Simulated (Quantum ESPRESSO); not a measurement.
## Collinear magnetic orders of RbCo2Se2 with Quantum ESPRESSO

Wanted: the moments of RbCo2Se2 and the energy of each order that was tried.

Method: LDA with U = 2.8 eV on Co d (ortho-atomic projectors); plane waves with GBRV 1.5 LDA potentials, no spin-orbit coupling, in Quantum ESPRESSO 7.5.

## (1) Starting point

It takes space group I4/mmm (No. 139, tetragonal). Conventional cell: a = 3.917 Å, b = 3.917 Å, c = 13.952 Å, α = 90.00°, β = 90.00°, γ = 90.00°. Nearest to Rb lie 8 Se at 3.52 Å and 4 Rb at 3.92 Å. Nearest to Co lie 4 Se at 2.36 Å. Se has 4 Co at 2.36 Å and 4 Rb at 3.52 Å nearest. Farther neighbours and most contacts between anions are not listed.

The cell comes from Materials Project 2023-11-01, a database of computed structures, and need not be the stable phase.

## (2) Start 1: ferro ++

The signs are those of the starting moments on the seeded atoms, the atoms that are given a moment.

Contents of pw.in:

```
&CONTROL
  calculation = 'scf'
  prefix = 'pwscf'
  outdir = './tmp'
  pseudo_dir = './pseudo'
  disk_io = 'nowf'
/
&SYSTEM
  ibrav = 0
  celldm(1) = 8
  nat = 5
  ntyp = 3
  ecutwfc = 40
  ecutrho = 280
  nbnd = 40
  occupations = 'smearing'
  smearing = 'fd'
  degauss = 0.00734986
  nspin = 2
  starting_magnetization(1) = 0
  starting_magnetization(2) = 0.1765
  starting_magnetization(3) = 0
/
&ELECTRONS
  conv_thr = 1d-08
  electron_maxstep = 150
  mixing_beta = 0.3
/
ATOMIC_SPECIES
Rb     85.4678 rb_lda_v1.uspp.F.UPF
Co     58.9332 co_lda_v1.2.uspp.F.UPF
Se     78.9710 se_lda_v1.uspp.F.UPF
CELL_PARAMETERS alat
  -0.4626793632745    0.4626793632745    1.6478676368394
   0.4626793632745   -0.4626793632745    1.6478676368394
   0.4626793632745    0.4626793632745   -1.6478676368394
ATOMIC_POSITIONS crystal
Rb      0.0000000000    0.0000000000    0.0000000000
Co      0.7500000000    0.2500000000    0.5000000000
Co      0.2500000000    0.7500000000    0.5000000000
Se      0.3440850000    0.3440850000    0.0000000000
Se      0.6559150000    0.6559150000    0.0000000000
K_POINTS automatic
8 8 8 0 0 0
HUBBARD {ortho-atomic}
U Co-3d 2.8000
```

Started as:

```sh
$ OMP_NUM_THREADS=1 mpirun -n 4 pw.x -nk 4 -in pw.in > pw.out
```

Output:

```text
Program PWSCF v.7.5 starts

     Message from routine setup:
     using ibrav=0 with symmetry is DISCOURAGED, use correct ibrav instead

     K-points division:     npool     =       4
     Subspace diagonalization in iterative solution of the eigenvalue problem:

     G-vector sticks info
     --------------------
     sticks:   dense  smooth     PW     G-vecs:    dense   smooth      PW
     Sum        3069    1757    623                57063    24705    5223

     Using Slab Decomposition

     bravais-lattice index     =            0
     lattice parameter (alat)  =       8.0000  a.u.
     unit-cell volume          =     722.4579 (a.u.)^3
     number of atoms/cell      =            5
     number of atomic types    =            3
     number of electrons       =        55.00
     number of Kohn-Sham states=           40
     kinetic-energy cutoff     =      40.0000  Ry
     charge density cutoff     =     280.0000  Ry
     scf convergence threshold =      1.0E-08
     mixing beta               =       0.3000
     number of iterations used =            8  plain     mixing
     Exchange-correlation= SLA  PZ   NOGX NOGC
                           (   1   1   0   0   0   0   0)
     Hubbard projectors: ortho-atomic
     Hubbard parameters of DFT+U (Dudarev formulation) in eV:
     U(Co-3d) =  2.8000

     Internal variables: lda_plus_u =T, lda_plus_u_kind = 0

     Internal variables: orbital_resolved =F, hub_pot_fix =F, apply_U = F

     celldm(1)=   8.000000  celldm(2)=   0.000000  celldm(3)=   0.000000
     celldm(4)=   0.000000  celldm(5)=   0.000000  celldm(6)=   0.000000

     crystal axes: (cart. coord. in units of alat)
               a(1) = (  -0.462679   0.462679   1.647868 )
               a(2) = (   0.462679  -0.462679   1.647868 )
               a(3) = (   0.462679   0.462679  -1.647868 )

     reciprocal axes: (cart. coord. in units 2 pi/alat)
               b(1) = (  0.000000  1.080662  0.303422 )
               b(2) = (  1.080662  0.000000  0.303422 )
               b(3) = (  1.080662  1.080662  0.000000 )

     PseudoPot. # 1 for Rb read from file:
     rb_lda_v1.uspp.F.UPF
     Pseudo is Ultrasoft + core correction, Zval =  9.0
     Generated by new atomic code, or converted to UPF format
     Using radial grid of  881 points,  6 beta functions with:
                l(1) =   0
                l(2) =   0
                l(3) =   1
                l(4) =   1
                l(5) =   2
                l(6) =   2
     Q(r) pseudized with  8 coefficients,  rinner =    1.900   1.900   1.900
                                                       1.900   1.900

     PseudoPot. # 2 for Co read from file:
     co_lda_v1.2.uspp.F.UPF
     Pseudo is Ultrasoft + core correction, Zval = 17.0
     Generated by new atomic code, or converted to UPF format
     Using radial grid of  863 points,  6 beta functions with:
                l(1) =   0
                l(2) =   0
                l(3) =   1
                l(4) =   1
                l(5) =   2
                l(6) =   2
     Q(r) pseudized with  8 coefficients,  rinner =    1.200   1.200   1.200
                                                       1.200   1.200

     PseudoPot. # 3 for Se read from file:
     se_lda_v1.uspp.F.UPF
     Pseudo is Ultrasoft + core correction, Zval =  6.0
     Generated by new atomic code, or converted to UPF format
     Using radial grid of  877 points,  6 beta functions with:
                l(1) =   0
                l(2) =   0
                l(3) =   1
                l(4) =   1
                l(5) =   2
                l(6) =   2
     Q(r) pseudized with  8 coefficients,  rinner =    1.300   1.300   1.300
                                                       1.300   1.300

     atomic species   valence    mass     pseudopotential
     Rb                9.00    85.46780     Rb( 1.00)
     Co               17.00    58.93320     Co( 1.00)
     Se                6.00    78.97100     Se( 1.00)

     Starting magnetic structure
     atomic species   magnetization
     Rb              0.000
     Co              0.176
     Se              0.000

     16 Sym. Ops., with inversion, found

   Cartesian axes

     site n.     atom                  positions (alat units)
         1        Rb     tau(   1) = (   0.0000000   0.0000000   0.0000000  )
         2        Co     tau(   2) = (  -0.0000000   0.4626794   0.8239338  )
         3        Co     tau(   3) = (   0.4626794  -0.0000000   0.8239338  )
         4        Se     tau(   4) = (  -0.0000000  -0.0000000   1.1340131  )
         5        Se     tau(   5) = (   0.0000000   0.0000000   2.1617222  )

     number of k points=    59  Fermi-Dirac smearing, width (Ry)=  0.0073
                       cart. coord. in units 2pi/alat
        k(    1) = (   0.0000000   0.0000000   0.0000000), wk =   0.0019531
        k(    2) = (   0.1350827   0.1350827   0.0000000), wk =   0.0078125
        k(    3) = (   0.2701655   0.2701655   0.0000000), wk =   0.0078125
        k(    4) = (   0.4052482   0.4052482   0.0000000), wk =   0.0078125
        k(    5) = (  -0.5403310  -0.5403310   0.0000000), wk =   0.0039062
        [... 54 further k-points ...]

     Dense  grid:    57063 G-vectors     FFT dimensions: (  75,  75,  75)

     Smooth grid:    24705 G-vectors     FFT dimensions: (  60,  60,  60)

     Check: negative core charge=   -0.000014
     Generating pointlists ...
     new r_m :   0.3432 (alat units)  2.7455 (a.u.) for type    1
     new r_m :   0.2298 (alat units)  1.8380 (a.u.) for type    2
     new r_m :   0.2298 (alat units)  1.8380 (a.u.) for type    3

     Initial potential from superposition of free atoms

     starting charge      52.4955, renormalised to      55.0000

     negative rho (up, down):  3.366E-02 3.366E-02

     STARTING HUBBARD OCCUPATIONS:

     =================== HUBBARD OCCUPATIONS ===================
     ------------------------ ATOM    2 ------------------------
     Tr[ns(  2)] (up, down, total) =   5.00000  2.00000  7.00000
     Atomic magnetic moment for atom   2 =   3.00000
     [... lines left out ...]
     ------------------------ ATOM    3 ------------------------
     Tr[ns(  3)] (up, down, total) =   5.00000  2.00000  7.00000
     Atomic magnetic moment for atom   3 =   3.00000
     [... lines left out ...]
     Number of occupied Hubbard levels =   14.0000

     Atomic wfc used for Hubbard projectors are orthogonalized

     Starting wfcs are   44 randomized atomic wfcs

     Self-consistent Calculation

     iteration #  1     ecut=    40.00 Ry     beta= 0.30
     Davidson diagonalization with overlap
     ethr =  1.00E-02,  avg # of iterations =  3.9

     =================== HUBBARD OCCUPATIONS ===================
     ------------------------ ATOM    2 ------------------------
     Tr[ns(  2)] (up, down, total) =   3.51171  0.94802  4.45973
     Atomic magnetic moment for atom   2 =   2.56368
     [... lines left out ...]
     ------------------------ ATOM    3 ------------------------
     Tr[ns(  3)] (up, down, total) =   3.51171  0.94802  4.45973
     Atomic magnetic moment for atom   3 =   2.56368
     [... lines left out ...]
     Number of occupied Hubbard levels =    8.9195

     negative rho (up, down):  3.274E-02 3.276E-02

     total energy              =    -727.01083349 Ry
     estimated scf accuracy    <      25.42913182 Ry

     total magnetization       =     4.71 Bohr mag/cell
     absolute magnetization    =     5.39 Bohr mag/cell

     iteration #  2     ecut=    40.00 Ry     beta= 0.30
     Davidson diagonalization with overlap
     ethr =  1.00E-02,  avg # of iterations =  3.0

     negative rho (up, down):  3.224E-02 3.227E-02

     total energy              =    -734.23240315 Ry
     estimated scf accuracy    <      32.89268662 Ry

     total magnetization       =     0.24 Bohr mag/cell
     absolute magnetization    =     0.36 Bohr mag/cell

     iteration #  3     ecut=    40.00 Ry     beta= 0.30
     Davidson diagonalization with overlap
     ethr =  1.00E-02,  avg # of iterations =  2.0

     negative rho (up, down):  3.207E-02 3.208E-02

     total energy              =    -735.91038591 Ry
     estimated scf accuracy    <       1.71218884 Ry

     total magnetization       =     3.18 Bohr mag/cell
     absolute magnetization    =     3.23 Bohr mag/cell

     [... further iterations left out ...]

     iteration # 17     ecut=    40.00 Ry     beta= 0.30
     Davidson diagonalization with overlap
     ethr =  2.24E-09,  avg # of iterations =  2.3

     negative rho (up, down):  3.224E-02 3.220E-02

     total energy              =    -736.20434363 Ry
     estimated scf accuracy    <       0.00000067 Ry

     total magnetization       =     4.33 Bohr mag/cell
     absolute magnetization    =     4.42 Bohr mag/cell

     iteration # 18     ecut=    40.00 Ry     beta= 0.30
     Davidson diagonalization with overlap
     ethr =  1.22E-09,  avg # of iterations =  1.9

     negative rho (up, down):  3.224E-02 3.220E-02

     total energy              =    -736.20434351 Ry
     estimated scf accuracy    <       0.00000004 Ry

     total magnetization       =     4.34 Bohr mag/cell
     absolute magnetization    =     4.42 Bohr mag/cell

     iteration # 19     ecut=    40.00 Ry     beta= 0.30
     Davidson diagonalization with overlap
     ethr =  8.12E-11,  avg # of iterations =  2.3

     negative rho (up, down):  3.224E-02 3.220E-02

     total energy              =    -736.20434354 Ry
     estimated scf accuracy    <       0.00000004 Ry

     total magnetization       =     4.33 Bohr mag/cell
     absolute magnetization    =     4.42 Bohr mag/cell

     iteration # 20     ecut=    40.00 Ry     beta= 0.30
     Davidson diagonalization with overlap
     ethr =  7.27E-11,  avg # of iterations =  1.5

     negative rho (up, down):  3.224E-02 3.220E-02

     Magnetic moment per site  (integrated on atomic sphere of radius R)
     atom   1 (R=0.343)  charge=  7.8720  magn=  0.0279
     atom   2 (R=0.230)  charge= 15.3141  magn=  1.8824
     atom   3 (R=0.230)  charge= 15.3141  magn=  1.8824
     atom   4 (R=0.230)  charge=  3.3984  magn=  0.1141
     atom   5 (R=0.230)  charge=  3.3984  magn=  0.1141

     End of self-consistent calculation

     =================== HUBBARD OCCUPATIONS ===================
     ------------------------ ATOM    2 ------------------------
     Tr[ns(  2)] (up, down, total) =   4.81457  2.93818  7.75275
     Atomic magnetic moment for atom   2 =   1.87639
     [... lines left out ...]
     ------------------------ ATOM    3 ------------------------
     Tr[ns(  3)] (up, down, total) =   4.81457  2.93818  7.75275
     Atomic magnetic moment for atom   3 =   1.87639
     [... lines left out ...]
     Number of occupied Hubbard levels =   15.5055

     Number of k-points >= 100: set verbosity='high' to print the bands.

     the Fermi energy is     8.6893 ev

!    total energy              =    -736.20434355 Ry
     estimated scf accuracy    <          5.4E-09 Ry
     smearing contrib. (-TS)   =      -0.00929428 Ry
     internal energy E=F+TS    =    -736.19504927 Ry

     The total energy is F=E-TS. E is the sum of the following terms:
     one-electron contribution =    -680.86369619 Ry
     hartree contribution      =     361.46577428 Ry
     xc contribution           =    -136.48002598 Ry
     ewald contribution        =    -280.58310428 Ry
     Hubbard energy            =       0.26600290 Ry

     total magnetization       =     4.33 Bohr mag/cell
     absolute magnetization    =     4.42 Bohr mag/cell

     convergence has been achieved in  20 iterations

=------------------------------------------------------------------------------=
   JOB DONE.
=------------------------------------------------------------------------------=
```

Run time: 3.8 min. Hardware: 4 MPI ranks of Intel Xeon Platinum 8488C (Sapphire Rapids), shared host; peak memory 0.88 GiB; 15 min of CPU time.

Spin moment in the atom's sphere by atom:

```
atom  spin moment in the atom's sphere (μB)
 Rb1                                   0.03
 Co2                                   1.88
 Co3                                   1.88
 Se4                                   0.11
 Se5                                   0.11
```

Read from the output:

| Item | Value |
| --- | --- |
| smearing term TS | 0.1265 eV |
| magnetization | 4.334 μB |
| absolute magnetization | 4.418 μB |
| final state | ferromagnetic |

[end of part 1 of 2]

[Logs and program files are shortened in this print: banners, set-up blocks, solver, clock and traceback lines can be left out without a mark of their own.]

[Logs are printed without paths, hosts, clocks, repeated set-up lines and the standing remarks that a program may print on its own settings, such as how far it seeks lower states.]

[Hosts, paths, dates, database ids (printed as entryN), source tags and the programs' standing remarks are cut or masked in the printed files.]

[Where a cell is said to come from a database of computed structures, the database is the Materials Project.]
